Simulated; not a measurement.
# Effective band structure of Li2MnSnS4, part 2 of 3

Aim: the bands of Li2MnSnS4 unfolded onto the small cell's zone, to see what the superstructure does to them. Spin–orbit coupling is left out of the bands unless a step names it.

DFT, LDA, plane-wave PAW, default files, scalar-relativistic.

So far: Set-up; Effective bands.

In doubt: warnings of the run leave room for a lower electronic state, so energies may not be the lowest and differences between runs may mislead.

## Step 2: Effective bands (continued)

Peaks of A(k,E) at the labelled points: for each region the eleven nearest the zero at most, each over 6 % of that point's highest, and the highest may be left out; weight and spread sum the levels within three half widths or 0.3 eV, so near peaks share levels. Peaks of the spectral function, the first 40 of 66 rows:

```
point  weight on  E (eV)  A (1/eV)  weight near the peak  rms spread of levels (eV)
    Γ      total   -2.74     3.657                 1.819                      0.163
    Γ      total   -2.54     3.264                 1.921                      0.167
    Γ      total   -2.44     3.505                 1.534                      0.142
    Γ      total   -1.88     12.09                  4.29                      0.107
    Γ      total   -1.16     1.198                  0.59                      0.131
    Γ      total   -0.86     2.674                 0.813                      0.077
    Γ      total    -0.5     7.092                 2.367                      0.083
    Γ      total     0.9     4.129                 1.189                      0.042
    Γ      total     1.3     4.085                 1.309                      0.066
    Γ      total    1.74      4.42                 1.803                      0.129
    Γ      total    2.14     1.387                 0.566                      0.155
    M      total   -1.96      4.94                 1.923                      0.123
    M      total   -1.52     1.973                 1.127                      0.203
    M      total   -1.46     1.964                 0.929                      0.173
    M      total   -1.24      1.58                 0.944                      0.206
    M      total   -0.78     2.438                 0.955                      0.122
    M      total    0.42     1.224                 0.273                          0
    M      total    0.98     1.381                 0.554                       0.15
    M      total     1.4     4.012                 1.987                      0.133
    M      total    1.58     3.479                 2.173                      0.156
    M      total     1.7     3.248                 1.925                      0.159
    M      total    2.26     1.067                 0.206                          0
    K      total    -2.3     3.949                 1.253                      0.133
    K      total   -1.88     2.852                 0.871                      0.072
    K      total    -1.5     1.765                 0.663                      0.137
    K      total    -0.9      2.11                  0.88                      0.133
    K      total   -0.64     1.228                 0.726                       0.12
    K      total    1.06     2.466                 1.026                      0.104
    K      total    1.26     2.888                  1.71                      0.171
    K      total    1.48     3.424                 2.319                      0.176
    K      total     1.7     4.333                 1.791                      0.114
    K      total       2     1.484                 1.095                      0.179
    K      total    2.14     1.254                 0.421                      0.075
    A      total   -2.92     3.984                 1.962                      0.145
    A      total   -2.74     3.315                 1.751                       0.17
    A      total   -2.48     3.244                 2.167                      0.208
    A      total   -2.22     6.103                 3.797                      0.177
    A      total   -1.98     8.448                 4.182                      0.146
    A      total   -1.58     2.417                 1.264                      0.118
    A      total   -0.72     7.054                 2.607                       0.08
```

The DOS has structure finer than the step of the table below, so its rows give means over 1 eV, whole bins alone (the curve runs from -23.6 to 4.92 eV). Peaks (eV: height): total -22.1: 120, -12.3: 35.0, -1.9: 23.2, 1.7: 21.7; S 3p -4.6: 10.7, -3.1: 15.0, -2.3: 15.9, -1.9: 18.2; Mn 3d -3.6: 4.44, -0.8: 5.89, 1.3: 11.1, 1.7: 13.1; S 3s -13.3: 9.04, -12.3: 29.8; Sn 5p -12.3: 3.35, -4.6: 2.77, 1.3: 0.788, 3.6: 4.77.

* holds the states left over by the projection beside any projected weight of its own, shared among the starred shells. The DOS by E, zero at the Fermi level; means over each step; 7 of 11 lines; values in states/eV/cell:

```
E (eV)  total    S 3p    Mn 3d     S 3s    Sn 5p    Sn 5s    Li 2s
   -23      0       0        0        0        0        0        0
   -22   20.0  0.0709   2.2e-4   0.0604  0.00152        0  0.00203
   -21      0       0        0        0        0        0        0
   -20      0       0        0        0        0        0        0
   -19      0       0        0        0        0        0        0
   -18      0       0        0        0        0        0        0
   -17      0       0        0        0        0        0        0
   -16      0       0        0        0        0        0        0
   -15      0       0        0        0        0        0        0
   -14  0.513  0.0135  0.00134    0.307  0.00122   0.0866   0.0761
   -13   5.52   0.120   0.0319     3.93    0.212    0.707    0.309
   -12   9.97  0.0195    0.109     8.34    0.962   0.0167    0.303
   -11      0       0        0        0        0        0        0
   -10      0       0        0        0        0        0        0
    -9      0       0        0        0        0        0        0
    -8  0.357   0.143  0.00778   0.0571   5.7e-4    0.137  0.00303
    -7   3.64    1.43   0.0595    0.644  0.00634     1.40   0.0246
    -6      0       0        0        0        0        0        0
    -5   4.99    3.34    0.281   0.0852    0.872  0.00599   0.0765
    -4   11.7    7.64     1.89    0.189     1.31   0.0174    0.286
    -3   16.3    11.9     3.08    0.213    0.329   0.0322    0.399
    -2   14.3    11.0     2.67   0.0937    0.161   0.0293    0.110
    -1   6.63    3.42     2.80   0.0777   0.0843   0.0194   0.0291
     0  0.105  0.0460   0.0430  0.00156  0.00113  0.00823   1.3e-4
     1   5.99    1.02     3.66    0.142    0.219    0.507   0.0596
     2   7.92    1.89     4.30    0.185    0.162    0.710   0.0802
     3   4.23   0.681    0.121    0.374     1.70   0.0310    0.183
     4   8.38    1.47    0.357    0.566     3.22   0.0550    0.387
```

Simulated valence spectra by photon energy, shown to 13 eV, since a deeper line would dwarf them at some energies; the 100 % can be that line's tail at the edge; this run's widths, added to any smearing of the DOS itself: Gaussian 0.45 eV, Lorentzian 0.05 eV. The intensity by binding energy, zero at the Fermi level; values in % of the maximum within 13 eV:

```
binding energy (eV)  21.2 eV  60 eV  400 eV  1486.7 eV  5414.7 eV
               -1.0    0.242  0.297   0.230     0.0721     0.0286
               -0.5    0.382  0.481   0.367      0.108     0.0402
                0.0    0.954   1.27   0.939      0.253     0.0824
                0.5     20.1   29.3    20.6       5.04       1.41
                1.0     46.5   73.8    50.2       12.0       3.59
                1.5     37.3   53.1    37.7       9.34       2.69
                2.0     93.0   81.0    74.2       22.5       7.12
                2.5     97.8   79.5    75.9       23.9       7.93
                3.0     93.2   86.0    76.3       23.7       8.46
                3.5     84.5   94.5    75.8       22.2       8.24
                4.0     59.4   47.4    45.5       16.9       8.82
                4.5     64.6   40.4    45.0       19.3       11.7
                5.0     22.2   12.7    15.2       6.92       4.49
                5.5     1.27  0.903   0.963      0.424      0.275
                6.0    0.482  0.422   0.427      0.205      0.157
                6.5    0.421  0.390   0.452      0.281      0.292
                7.0     5.37   4.40    7.36       6.08       7.94
                7.5     14.8   12.1    20.2       16.6       21.8
                8.0    0.639  0.589   0.853      0.665      0.828
                8.5    0.161  0.207   0.228      0.163      0.166
                9.0    0.106  0.172   0.176      0.127      0.118
                9.5   0.0803  0.166   0.168      0.129      0.116
               10.0   0.0647  0.176   0.186      0.153      0.139
               10.5   0.0540  0.208   0.240      0.212      0.197
               11.0   0.0460  0.294   0.385      0.360      0.345
               11.5        -  0.684    1.05       1.03       1.02
               12.0        -   19.0    32.5       32.5       32.4
               12.5        -   47.6    81.8       82.0       82.1
```

Maxima picked by a test of local sharpness, so broad peaks and shoulders can be missing; peaks within 0.45 eV of a curve's cut are left out. Valence peaks, by row:

```
photon energy (eV)  binding energy (eV)  height (% of the maximum within 13 eV)  main shell  its share (%)
              21.2                 7.35                                   18.39        S 3p          94.08
              21.2                  4.4                                   66.62        S 3p          77.59
              21.2                  3.2                                   96.43        S 3p          75.18
              21.2                 2.35                                     100        S 3p          84.57
              21.2                 0.85                                   51.55        S 3p          56.31
                60                   22                                    1958       Sn 4d          99.97
                60                13.35                                   16.14        S 3s          81.52
                60                12.35                                   58.29        S 3s          80.84
                60                 7.35                                   15.05        S 3p          47.17
                60                 4.35                                   43.29        S 3p          48.62
                60                 3.35                                     100       Mn 3d          69.53
                60                 2.45                                    79.8       Mn 3d          55.04
                60                 1.95                                   81.32       Mn 3d          61.64
                60                  0.9                                   80.31       Mn 3d          84.47
               400                   22                                     799       Sn 4d          99.86
               400                13.35                                   30.54        S 3s          84.52
               400                12.35                                     100        S 3s          92.42
               400                 7.35                                   25.21        S 3p          42.38
               400                  4.4                                    46.8        S 3p           68.2
               400                 3.25                                   82.81        S 3p          53.23
               400                 2.35                                   76.94        S 3p          67.87
               400                  0.9                                   54.99       Mn 3d          66.04
              1487                   22                                     739       Sn 4d          99.89
              1487                13.35                                   31.39        S 3s          82.45
              1487                12.35                                     100        S 3s          92.69
              1487                 7.35                                    20.8       Sn 5s          45.85
              1487                  4.4                                   19.69        S 3p          58.82
              1487                  3.2                                   24.93        S 3p          65.15
              1487                 2.35                                   24.33        S 3p           77.9
              1487                  0.9                                   13.19        S 3p           48.6
              5415                   22                                   311.8       Sn 4d          99.78
              5415                13.35                                   35.78        S 3s          72.25
              5415                12.35                                     100        S 3s          92.57
              5415                 7.35                                   27.35       Sn 5s          69.17
              5415                 4.45                                   11.87       Sn 5p          49.54
              5415                 3.25                                   9.139        S 3p          52.92
```

The intensity has structure finer than the step of the table below, so its rows give means over 1 eV, whole bins alone (the curve runs from -23.6 to 1.43 eV). Peaks (eV: height): Mn L-alpha -3.4: 100.0, -0.9: 92.8; S K-beta -2.5: 99.9; S K-beta, E along x -2.4: 100; S K-beta, E along y -2.4: 103; S K-beta, E along z -3.1: 98.6.

Shapes are the site's partial DOS without matrix elements, which overweights lines from ligand s bands. Intensity against emission energy less the core level's binding energy, zero at the Fermi level; means over each step; values in % of the unpolarised maximum:

```
emission energy less the core level's binding energy (eV)  Mn L-alpha  S K-beta  S K-beta, E along x  S K-beta, E along y  S K-beta, E along z  S L2,3
                                                      -23      0.0426     0.172                0.171                0.172                0.173  0.0103
                                                      -22      0.0521     0.515                0.513                0.514                0.518   0.293
                                                      -21      0.0528     0.179                0.179                0.178                0.179  0.0112
                                                      -20      0.0592     0.139                0.139                0.138                0.139  0.0108
                                                      -19      0.0674     0.147                0.147                0.147                0.147  0.0138
                                                      -18      0.0780     0.166                0.166                0.165                0.166  0.0192
                                                      -17      0.0921     0.192                0.192                0.191                0.193  0.0291
                                                      -16       0.113     0.230                0.230                0.229                0.232  0.0501
                                                      -15       0.151     0.298                0.298                0.294                0.303   0.112
                                                      -14       0.376     0.649                0.642                0.620                0.685    3.02
                                                      -13        1.56      1.06                 1.06                0.995                 1.13    21.9
                                                      -12        2.50     0.659                0.653                0.633                0.692    36.3
                                                      -11       0.381     0.661                0.662                0.659                0.662   0.311
                                                      -10       0.367     0.909                0.912                0.913                0.901  0.0963
                                                       -9       0.490      1.53                 1.54                 1.55                 1.50  0.0581
                                                       -8        1.25      5.77                 5.81                 5.97                 5.52   0.760
                                                       -7        2.22      9.95                 10.2                 10.2                 9.47    2.69
                                                       -6        2.16      6.84                 7.01                 6.83                 6.68  0.0398
                                                       -5        12.7      32.6                 33.7                 32.8                 31.5   0.436
                                                       -4        54.9      67.0                 65.3                 65.7                 69.9   0.961
                                                       -3        84.9      92.4                 91.7                 89.0                 96.5    1.01
                                                       -2        74.2      81.6                 82.4                 85.5                 76.9   0.465
                                                       -1        74.1      34.1                 34.5                 34.6                 33.1   0.381
                                                        0        12.0      9.49                 9.30                 9.49                 9.67  0.0214
```

Sums over each group's atoms; left-over states aren't shared out by site. Site centres, by row:

```
group  element  shell  occupied states  centre of occupied part (eV)  centre up to the window's top (eV)
  Sn1       Sn     5s            2.456                        -9.123                              -5.301
  Sn1       Sn     5p            3.937                        -6.506                              -0.584
  Sn1       Sn     4d            19.98                        -21.93                              -21.92
  Mn3       Mn     4s             1.09                        -6.908                              -2.519
  Mn3       Mn     3d            10.95                        -2.579                             -0.7304
   S5        S     3s            3.496                        -11.93                               -10.6
   S5        S     3p            9.787                        -3.177                              -2.497
   S7        S     3s              3.5                        -11.91                              -10.58
   S7        S     3p            9.771                        -3.159                              -2.459
   S9        S     3s            3.502                        -11.89                              -10.56
   S9        S     3p            9.763                        -3.137                              -2.436
  S11        S     3s              3.5                        -11.89                              -10.55
  S11        S     3p            9.761                        -3.153                              -2.452
 Li13       Li     2s           0.8117                        -7.495                              -3.438
 Li15       Li     2s           0.8057                        -7.394                               -3.06
```

Shapes are the site's partial DOS without matrix elements, which overweights lines from ligand s bands. Emission peaks, by row:

```
               line  energy (eV)  height (%)
         Mn L-alpha         -3.4         100
         Mn L-alpha         -1.8       79.86
         Mn L-alpha         -0.9       93.34
           S K-beta        -7.35       15.05
           S K-beta        -2.45         100
S K-beta, E along x        -7.35       15.32
S K-beta, E along x        -2.35       100.1
S K-beta, E along y        -7.35       15.58
S K-beta, E along y        -2.35       103.1
S K-beta, E along z        -7.35       14.25
S K-beta, E along z        -3.05       98.67
             S L2,3       -13.35       28.28
             S L2,3       -12.35         100
             S L2,3        -7.35       7.897
```

Run time: 20 min on 4 threads of Arm Neoverse N1, shared host (SCF, states at listed k-points, bands and DOS, LDA, spin-polarised, Li2MnSnS4, 16 atoms, k-mesh 8×6×4, cutoff 420 eV, dense mesh 10×8×6).

[end of part 2 of 3]

[Logs are printed without paths, hosts, clocks, repeated set-up lines and the standing remarks that a program may print on its own settings, such as how far it seeks lower states.]

[Hosts, paths, dates, database ids (printed as entryN), source tags and the programs' standing remarks are cut or masked in the printed files.]

[Maps of the electrostatic potential energy from the program leave out the sawtooth potential of an applied field or a dipole correction, so their vacuum need not be flat; work functions include it.]
